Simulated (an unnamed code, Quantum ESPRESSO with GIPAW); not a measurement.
# Working through the 19F shielding tensor of GeF2

A GIPAW calculation (PBEsol, plane-wave PAW, Quantum ESPRESSO with GIPAW in a patched development version; no macroscopic shape term) gives this shielding tensor, in ppm and Cartesian axes, for one F site of GeF2 (atom 9; bound to Ge; site symmetry 1):

```
    184.86       46.90      112.11
     47.34      131.26       50.79
    109.24       50.81      139.26
```

The cell is the P2_12_12_1 form of a database entry, static and at 0 K.

**Task.** Find the isotropic shielding, the principal values, span and skew, and the reduced anisotropy and asymmetry.

1. The isotropic value is a third of the trace: (184.86 + 131.26 + 139.26) / 3 = 151.8 ppm.

2. Line positions depend to first order on the symmetric part alone, (σ + σᵀ)/2. The antisymmetric part, at most 1.4 ppm here, drops out. Less the isotropic value, the symmetric part is

```
     33.07       47.12      110.68
     47.12      -20.53       50.80
    110.68       50.80      -12.53
```

3. For this traceless matrix D, let p = tr(D²)/6 = 5962 and q = det(D)/2 = 366180. With φ = arccos(q / p^(3/2)) / 3 = 12.43°, the eigenvalues are 2√p cos(φ + 120°·m): 150.8, -46.6 and -104.2. So σ11 = 47.6, σ22 = 105.2 and σ33 = 302.6 ppm.

4. Span Ω = σ33 − σ11 = 255.0 ppm. Skew κ = 3(σ_iso − σ22)/Ω = 0.55.

5. In the Haeberlen order, zz is the value farthest from σ_iso (302.6), yy the nearest (105.2). The reduced anisotropy is σ_zz − σ_iso = 150.8 ppm and η = (σ_yy − σ_xx)/(σ_zz − σ_iso) = 0.38.

6. From the shielding alone, a static powder pattern of a rigid site is 255.0 ppm wide, with its peak 197.4 ppm from the most shielded edge; dipolar couplings among these abundant spins would blur it.

Wall times in the study that this comes from, which may hold more runs than are used here (PBEsol, GeF2, 12 atoms, k-mesh 4×4×2, cutoff 55 Ry), all on 4 MPI ranks of Intel Xeon Platinum 8488C (Sapphire Rapids), shared host:

| program | run | wall time |
| --- | --- | --- |
| Quantum ESPRESSO's pw.x | SCF | 29 s |
| Quantum ESPRESSO's gipaw.x | NMR shieldings | 4 min |

Each time is that of one step. Some steps read the files of earlier runs, which need not all be listed here.

[Banner, clock, file and message-heading lines were taken out of the pw.x and gipaw.x logs.]

[Logs are printed without paths, hosts, clocks, repeated set-up lines and the standing remarks that a program may print on its own settings, such as how far it seeks lower states.]

[Hosts, paths, dates, database ids (printed as entryN), source tags and the programs' standing remarks are cut or masked in the printed files.]

[This study's Quantum ESPRESSO runs used a patched development version (8.0dev).]
